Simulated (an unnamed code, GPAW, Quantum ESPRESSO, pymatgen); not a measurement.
# GePt: a ladder of relaxations against experiment, part 2 of 2

A determination of GePt (Acta Crystallographica B (24,1968-38,1982) 29 1991 1973; from the Crystallography Open Database) has the symmetry Pnma by its coordinates and, in the standard setting, a = 5.7190 Å, b = 3.6970 Å, c = 6.0840 Å; the temperature isn't stated. Of 1 other database entry left by a screen for date, conditions and known doubts (one for each paper, copies merged, outliers from papers on other subjects dropped), 1 agrees within 0.3 % on the edges; its volume differs by +0.4 %. The paper may order the axes otherwise. The calculations give a static lattice, without the thermal and zero-point expansion that the measured cell holds, so a cell somewhat smaller than measured can be the better one. The base settings aren't converged: a denser mesh moves the PBE edges by up to 0.22 %. How near does each level of theory come, and at what cost?

Plane-wave DFT relaxations.

So far, conv a (Å): step 2 (PBE, the base run) 5.82; step 3 (PBEsol) 5.73; step 4 (RPBE) 5.86.

**5. PBE, fixed cell**

Level of this step: DFT, PBE, plane waves, PAW files of the set soft_1, scalar-relativistic, no spin, ions relaxed in the starting cell, no thermal or zero-point expansion; PAW set soft_1 (unnamed code).

Holding the measured cell shows how hard the functional pushes on it, and relaxing the atoms shows whether the given positions are at rest.

input.yaml reads:

```yaml
crystal:
  lattice:
    - [5.719, 0.0, 0.0]
    - [0.0, 3.697, 0.0]
    - [0.0, 0.0, 6.084]
  atoms:
    - { symbol: Ge, position: [0.185, 0.25, 0.59] }
    - { symbol: Ge, position: [0.315, 0.75, 0.09] }
    - { symbol: Ge, position: [0.685, 0.25, 0.91] }
    - { symbol: Ge, position: [0.815, 0.75, 0.41] }
    - { symbol: Pt, position: [0.9995, 0.25, 0.1908] }
    - { symbol: Pt, position: [0.5005, 0.75, 0.6908] }
    - { symbol: Pt, position: [0.4995, 0.25, 0.3092] }
    - { symbol: Pt, position: [0.0005, 0.75, 0.8092] }
kpoints:
  mp_grid: { grid: [6, 9, 6] }
scf:
  occupations: { method: fermi_dirac, width: 0.05 }
hamiltonian:
  xc: pbe
  pseudopotentials: { kind: paw, paw: { folder: soft_1 } }
relax:
  f_tol: 0.01
  max_steps: 60
output:
  forces: true
  stress: true
```

Launch:

```sh
$ dft run input.yaml --threads 4 --pin off --max-ram 16384MiB --backend cpu --events-out ev --progress --plain --runs-dir out
```

Numbers of over 12 decimals in the logs are rounded to 6 here.

What it wrote:

```text
[...]
atoms:
    - { symbol: Ge, position: [0.183129, 0.250000, 0.587937] }
    - { symbol: Ge, position: [0.316871, 0.750000, 0.087937] }
    - { symbol: Ge, position: [0.683129, 0.250000, 0.912063] }
    - { symbol: Ge, position: [0.816871, 0.750000, 0.412063] }
    - { symbol: Pt, position: [1.002471, 0.250000, 0.190392] }
    - { symbol: Pt, position: [0.497529, 0.750000, 0.690392] }
    - { symbol: Pt, position: [0.502471, 0.250000, 0.309608] }
    - { symbol: Pt, position: [-0.00247096, 0.750000, 0.809608] }
[key lines of the parts left out:]
SCF converged after 4 iterations
Free energy (F): -67282.376966 eV
Fermi energy:    18.056408 eV
P = ⅓ Tr σ = 7.9540 GPa (79.540 kbar)
```

It took 38 s on 4 threads of Arm Neoverse V1, shared host; peak memory 0.97 GiB.

Fixed cell: the pressure is +8.0 GPa, so this level wants a larger cell; atoms move by 0.017 Å at most.

**6. r2SCAN**

The meta-GGA r2SCAN adds the kinetic-energy density and is more flexible than a GGA; it wants a higher cutoff. The cutoff is 500 eV.

Edit input.yaml of step 5 so:

```diff
@@ -19,3 +19,3 @@
 hamiltonian:
-  xc: pbe
+  xc: r2scan
   pseudopotentials: { kind: paw, paw: { folder: soft_1 } }
@@ -24,2 +24,3 @@
   max_steps: 60
+  cell: { stress_tol: 0.02 }
 output:
```

What it wrote:

```text
[...]
Crystal: 8 atoms, lattice volume = 128.635 Å³
Basis set: ecut = 500 eV, 3251 PW (Γ), exchange–correlation on 180×108×180 points (64 copies of the dense FFT grid, shifted against one another)
Bands: 77, of which v1, the nominal top of the filled ones, is band 64 counted from 1 (63 counted from 0)
Symmetry: 8 space group operations
[...]
k-points: 80 of 324
[...]
atoms:
    - { symbol: Ge, position: [0.187020, 0.25, 0.587047] }
    - { symbol: Ge, position: [0.312980, 0.750000, 0.087047] }
    - { symbol: Ge, position: [0.687020, 0.25, 0.912953] }
    - { symbol: Ge, position: [0.812980, 0.750000, 0.412953] }
    - { symbol: Pt, position: [0.996461, 0.25, 0.193592] }
    - { symbol: Pt, position: [0.503539, 0.750000, 0.693592] }
    - { symbol: Pt, position: [0.496461, 0.25, 0.306408] }
    - { symbol: Pt, position: [0.0035388, 0.750000, 0.806408] }
[key lines of the parts left out:]
SCF converged after 7 iterations
Free energy (F): -67368.427684 eV
Fermi energy:    17.429747 eV
P = ⅓ Tr σ = 0.0086 GPa (0.086 kbar)
```

Wall time 2.9 min (4 threads); peak memory 1.3 GiB.

The PAW files were generated with PBE; the program regenerates their frozen core for this functional.

Conventional cell: a = 5.7700 Å (+0.89 %), b = 3.7101 Å (+0.35 %), c = 6.1358 Å (+0.85 %); volume 16.419 Å³ an atom.

r2SCAN: volume error +2.1 %, against +5.0 % for PBE; the edges move by 1.04 % at most.

**7. PBE (QE, GBRV)**

PBE is run once more in Quantum ESPRESSO, as an independent check.

pw.in reads:

```
&control
  calculation = 'vc-relax'
  pseudo_dir = './'
  outdir = './tmp'
  disk_io = 'none'
  tstress = .true.
  tprnfor = .true.
  forc_conv_thr = 3.89e-04
  etot_conv_thr = 1.0e-4
  nstep = 60
/
&system
  ibrav = 0
  nat = 8
  ntyp = 2
  ecutwfc = 40
  ecutrho = 240
  occupations = 'smearing'
  smearing = 'fd'
  degauss = 0.00367
/
&electrons
  conv_thr = 4.0e-08
  mixing_beta = 0.4
  electron_maxstep = 120
/
&ions
/
&cell
  press_conv_thr = 0.15
/
ATOMIC_SPECIES
  Ge 72.630 ge_pbe_v1.4.uspp.F.UPF
  Pt 195.084 pt_pbe_v1.4.uspp.F.UPF
CELL_PARAMETERS angstrom
  5.71900000 0.00000000 0.00000000
  0.00000000 3.69700000 0.00000000
  0.00000000 0.00000000 6.08400000
ATOMIC_POSITIONS crystal
  Ge 0.18500000 0.25000000 0.59000000
  Ge 0.31500000 0.75000000 0.09000000
  Ge 0.68500000 0.25000000 0.91000000
  Ge 0.81500000 0.75000000 0.41000000
  Pt 0.99950000 0.25000000 0.19080000
  Pt 0.50050000 0.75000000 0.69080000
  Pt 0.49950000 0.25000000 0.30920000
  Pt 0.00050000 0.75000000 0.80920000
K_POINTS automatic
  6 9 6 0 0 0
```

Launch:

```sh
$ OMP_NUM_THREADS=1 mpirun -n 4 pw.x -nk 4 -in pw.in > pw.x.log
```

What it wrote:

```text
Program PWSCF v.7.5 starts

     This program is part of the open-source Quantum ESPRESSO suite
     for quantum simulation of materials; please cite
         "P. Giannozzi et al., J. Phys.:Condens. Matter 21 395502 (2009);
         "P. Giannozzi et al., J. Phys.:Condens. Matter 29 465901 (2017);
         "P. Giannozzi et al., J. Chem. Phys. 152 154105 (2020);
          URL
     in publications or presentations arising from this work. More details at

[...]
0.00000000  -0.00000162   0.00000000            0.00       -0.24        0.00
   0.00000000   0.00000000  -0.00000238            0.00        0.00       -0.35

     Message from routine punch:
     Nothing written, as per user request (disk_io='none')

     [... timings left out ...]
=------------------------------------------------------------------------------=
   JOB DONE.
=------------------------------------------------------------------------------=
[key lines of the parts left out:]
!    total energy              =   -1697.65647155 Ry
the Fermi energy is    16.5781 ev
convergence has been achieved in  12 iterations
```

Conventional cell: a = 5.8152 Å (+1.68 %), b = 3.7429 Å (+1.24 %), c = 6.1744 Å (+1.49 %); volume 16.798 Å³ an atom.

PBE (QE, GBRV): volume error +4.5 %, against +5.0 % for PBE; the edges move by 0.18 % at most.

**8. PBE-D3(BJ)**

A dispersion term is added to PBE, to see how much it pulls the cell in.

Edit input.yaml of step 6 so:

```diff
@@ -19,4 +19,5 @@
 hamiltonian:
-  xc: r2scan
+  xc: pbe
   pseudopotentials: { kind: paw, paw: { folder: soft_1 } }
+  dispersion: d3bj
 relax:
```

Launch:

```sh
$ dft run input.yaml --threads 4 --pin off --max-ram 16384MiB --backend cpu --events-out ev --progress --plain --runs-dir out
```

What it wrote:

```text
[...]
Crystal: 8 atoms, lattice volume = 128.635 Å³
Basis set: ecut = 420 eV, 2527 PW (Γ), exchange–correlation on 80×50×90 points (8 copies of the dense FFT grid, shifted against one another)
Bands: 77, of which v1, the nominal top of the filled ones, is band 64 counted from 1 (63 counted from 0)
Symmetry: 8 space group operations
[...]
k-points: 80 of 324
[...]
- [0.0, 0.0, 6.109501]
  atoms:
    - { symbol: Ge, position: [0.184360, 0.25, 0.587495] }
    - { symbol: Ge, position: [0.315640, 0.75, 0.087495] }
    - { symbol: Ge, position: [0.684360, 0.25, 0.912505] }
    - { symbol: Ge, position: [0.815640, 0.75, 0.412505] }
    - { symbol: Pt, position: [1.001383, 0.25, 0.191230] }
    - { symbol: Pt, position: [0.498617, 0.75, 0.691230] }
    - { symbol: Pt, position: [0.501383, 0.25, 0.308770] }
    - { symbol: Pt, position: [-0.00138344, 0.75, 0.808770] }
[key lines of the parts left out:]
SCF converged after 4 iterations
Free energy (F): -67286.893761 eV
Fermi energy:    17.735373 eV
P = ⅓ Tr σ = 0.0010 GPa (0.010 kbar)
```

Elapsed: 91 s, on 4 threads; peak memory 0.99 GiB.

Conventional cell: a = 5.7616 Å (+0.75 %), b = 3.7026 Å (+0.15 %), c = 6.1095 Å (+0.42 %); volume 16.292 Å³ an atom.

PBE-D3(BJ): volume error +1.3 %, against +5.0 % for PBE; the edges move by 1.24 % at most.

**9. PBE-D4**

Semilocal functionals miss long-range dispersion, so an attractive term is added, which should shrink the cell. D4 scales its coefficients with the atomic charges, which D3 doesn't.

Edit input.yaml of step 8 so:

```diff
@@ -21,3 +21,3 @@
   pseudopotentials: { kind: paw, paw: { folder: soft_1 } }
-  dispersion: d3bj
+  dispersion: d4
 relax:
```

What it wrote:

```text
[...]
Crystal: 8 atoms, lattice volume = 128.635 Å³
Basis set: ecut = 420 eV, 2527 PW (Γ), exchange–correlation on 80×50×90 points (8 copies of the dense FFT grid, shifted against one another)
Bands: 77, of which v1, the nominal top of the filled ones, is band 64 counted from 1 (63 counted from 0)
Symmetry: 8 space group operations
[...]
k-points: 80 of 324
[...]
atoms:
    - { symbol: Ge, position: [0.184690, 0.25, 0.587371] }
    - { symbol: Ge, position: [0.315310, 0.750000, 0.087371] }
    - { symbol: Ge, position: [0.684690, 0.25, 0.912629] }
    - { symbol: Ge, position: [0.815310, 0.750000, 0.412629] }
    - { symbol: Pt, position: [1.000950, 0.25, 0.191356] }
    - { symbol: Pt, position: [0.499050, 0.750000, 0.691356] }
    - { symbol: Pt, position: [0.500950, 0.25, 0.308644] }
    - { symbol: Pt, position: [-0.000950189, 0.750000, 0.808644] }
[key lines of the parts left out:]
SCF converged after 7 iterations
Free energy (F): -67286.962755 eV
Fermi energy:    17.648779 eV
P = ⅓ Tr σ = 0.0046 GPa (0.046 kbar)
```

It took 73 s on 4 threads; peak memory 0.99 GiB; 4.8 min of CPU time.

Conventional cell: a = 5.7692 Å (+0.88 %), b = 3.7054 Å (+0.23 %), c = 6.1188 Å (+0.57 %); volume 16.350 Å³ an atom.

PBE-D4: volume error +1.7 %, against +5.0 % for PBE; the edges move by 1.17 % at most.

**10. r2SCAN+rVV10**

Semilocal functionals miss long-range dispersion, so an attractive term is added, which should shrink the cell. rVV10 is a nonlocal functional of the density, not a sum over atom pairs. The cutoff is 500 eV.

Edit input.yaml of step 9 so:

```diff
@@ -19,5 +19,5 @@
 hamiltonian:
-  xc: pbe
+  xc: r2scan
   pseudopotentials: { kind: paw, paw: { folder: soft_1 } }
-  dispersion: d4
+  dispersion: rvv10
 relax:
```

What it wrote:

```text
[...]
Crystal: 8 atoms, lattice volume = 128.635 Å³
Basis set: ecut = 500 eV, 3251 PW (Γ), exchange–correlation on 192×128×200 points (64 copies of the dense FFT grid, shifted against one another)
Bands: 77, of which v1, the nominal top of the filled ones, is band 64 counted from 1 (63 counted from 0)
Symmetry: 8 space group operations
[...]
k-points: 80 of 324
[...]
atoms:
    - { symbol: Ge, position: [0.186087, 0.250000, 0.587104] }
    - { symbol: Ge, position: [0.313913, 0.75, 0.087104] }
    - { symbol: Ge, position: [0.686087, 0.250000, 0.912896] }
    - { symbol: Ge, position: [0.813913, 0.75, 0.412896] }
    - { symbol: Pt, position: [0.997934, 0.250000, 0.192764] }
    - { symbol: Pt, position: [0.502066, 0.75, 0.692764] }
    - { symbol: Pt, position: [0.497934, 0.250000, 0.307236] }
    - { symbol: Pt, position: [0.00206572, 0.75, 0.807236] }
[key lines of the parts left out:]
SCF converged after 6 iterations
Free energy (F): -67351.840612 eV
Fermi energy:    17.695121 eV
P = ⅓ Tr σ = 0.0026 GPa (0.026 kbar)
```

Elapsed: 3.6 min, on 4 threads; peak memory 1.4 GiB.

Conventional cell: a = 5.7478 Å (+0.50 %), b = 3.6968 Å (-0.01 %), c = 6.1092 Å (+0.41 %); volume 16.226 Å³ an atom.

r2SCAN+rVV10: volume error +0.9 %, against +2.1 % for r2SCAN; the edges move by 0.43 % at most.

**11. All runs together**

| run | Δa (%) | Δb (%) | Δc (%) | ΔV (%) | largest atom shift from the start (Å) | wall time |
| --- | --- | --- | --- | --- | --- | --- |
| PBE | +1.84 | +1.41 | +1.66 | +5.0 | 0.016 | 2.1 min |
| PBEsol | +0.28 | +0.23 | +0.12 | +0.6 | 0.010 | 70 s |
| RPBE | +2.52 | +2.01 | +2.42 | +7.1 | 0.023 | 90 s |
| r2SCAN | +0.89 | +0.35 | +0.85 | +2.1 | 0.025 | 2.9 min |
| PBE (QE, GBRV) | +1.68 | +1.24 | +1.49 | +4.5 | 0.014 | – |
| PBE-D3(BJ) | +0.75 | +0.15 | +0.42 | +1.3 | 0.016 | 91 s |
| PBE-D4 | +0.88 | +0.23 | +0.57 | +1.7 | 0.016 | 73 s |
| r2SCAN+rVV10 | +0.50 | -0.01 | +0.41 | +0.9 | 0.019 | 3.6 min |

Shifts are changes of fractional coordinates times the final cell. The unnamed code times are on 4 threads of Arm Neoverse V1, shared host.

**12. Outcome**

- measured volume: 16.079 Å³ an atom
- range over the levels shown, base settings: +0.6 to +7.1 %
- a, PBEsol: 5.7348 Å (measured 5.7190 Å)
- b, PBEsol: 3.7055 Å (measured 3.6970 Å)
- c, PBEsol: 6.0914 Å (measured 6.0840 Å)

Among the levels shown here at base settings, second runs of a level in another program or with other potentials apart, nearest the measured volume is PBEsol (+0.6 %) and furthest RPBE (+7.1 %). Thermal and zero-point motion add to the measured volume, from a few tenths of a percent in stiff or open networks to a few percent in soft salts, soft metals and crystals of the lightest elements, and a static lattice lacks it, so the fair target lies somewhat below the measured value, by an amount that wasn't calculated. The other entries differ from the reference by up to 0.4 % in volume. The order among levels that lie close together is therefore not settled, and convergence was looked at for the base level at most. Dispersion changes the volume by -3.7 points in PBE-D3(BJ), -3.3 points in PBE-D4 and -1.2 points in r2SCAN+rVV10. Pairwise terms ignore metallic screening; in a metal they tend to overbind, and a gain from them may be a cancelling of errors. PBE (QE, GBRV) lands -0.5 points from the PBE run in the unnamed code; its own cutoff and mesh weren't tested. A further PBE run with a denser mesh moved an edge by 0.22 % and the volume by 0.0 %, so the base settings aren't converged to better than that, and agreement or rank within it isn't safe. No run shown here has spin-orbit coupling, which can matter for elements this heavy. Among the unnamed-code levels shown, wall times run from 70 s (PBEsol) to 3.6 min (r2SCAN+rVV10); they depend on the number of relaxation steps and on a shared host as well as on the functional. The series held 16 more runs that this account leaves out, of which 6 used unsound settings on purpose and 1 other didn't finish. A further level at base settings is among them, so «nearest», «furthest» and the ranges hold for the levels shown alone.

[Logs are printed without paths, hosts, clocks, repeated set-up lines and the standing remarks that a program may print on its own settings, such as how far it seeks lower states.]

[Hosts, paths, dates, database ids (printed as entryN), source tags and the programs' standing remarks are cut or masked in the printed files.]

[Quantum ESPRESSO's closing line is left out.]
